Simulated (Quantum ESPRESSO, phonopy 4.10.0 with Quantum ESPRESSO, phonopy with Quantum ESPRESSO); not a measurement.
Below: the phonon density of states against wavenumber of KBr, space group Pm-3m.

Method: DFT LDA, scalar-relativistic, plane waves, JTH PAW pseudopotentials (phonopy 4.10.0 with Quantum ESPRESSO 7.5). Run with cutoff 40 Ry, 3×3×3 k-mesh, fixed occupations, 2×2×2 supercell, displacement 0.03 Å, n displaced cells 2, LO to term on.

Phonopy on the run's constants, 15x15x15 mesh, Gaussian sigma 2.0 cm-1. Phonon density of states against wavenumber; read off at these points; values in 1/cm⁻¹/cell:

```csv
wavenumber (cm⁻¹),Br,K
-5.0,2.5e-6,2.5e-6
0.0,1.1e-4,6.0e-5
5.0,6.9e-5,3.5e-5
10.0,6.1e-4,3.0e-4
15.0,7.0e-4,3.3e-4
20.0,0.00245,0.00114
25.0,0.00396,0.00178
30.0,0.00519,0.00222
35.0,0.00776,0.00312
40.0,0.0117,0.00433
45.0,0.0178,0.00556
50.0,0.0342,0.00627
53.8,0.0482,0.00679
55.0,0.0463,0.00680
60.0,0.0427,0.00541
65.0,0.0303,0.00526
69.1,0.0392,0.006
70.0,0.0377,0.00547
75.0,0.0294,0.00907
80.0,0.0406,0.0337
85.0,0.0507,0.0504
88.0,0.0637,0.0540
90.0,0.0757,0.0528
91.5,0.0774,0.0503
95.0,0.0544,0.0404
100.0,0.0148,0.0292
105.0,0.0154,0.0289
109.2,0.0219,0.0334
110.0,0.0217,0.0335
115.0,0.0140,0.0362
120.0,0.0117,0.0447
123.4,0.0109,0.0491
125.0,0.00999,0.0485
130.0,0.00738,0.0425
135.0,0.00255,0.0262
140.0,0.00188,0.0186
145.0,0.00226,0.0191
150.0,0.00267,0.0174
155.0,0.00229,0.0130
160.0,0.0022,0.00722
165.0,2.4e-4,5.9e-4
170.0,0,0
```

Describe the result.

The top quarter of the spectrum is 86 % motion of K, the lightest element. Distinct peaks of the phonon density of states (Br) stand at 53.8 and 91.5 cm⁻¹; the one at 91.5 cm⁻¹ is strongest.

[Host names and launcher messages were left out of these logs when they were recorded.]

[Logs are printed without paths, hosts, clocks, repeated set-up lines and the standing remarks that a program may print on its own settings, such as how far it seeks lower states.]

[Hosts, paths, dates, database ids (printed as entryN), source tags and the programs' standing remarks are cut or masked in the printed files.]
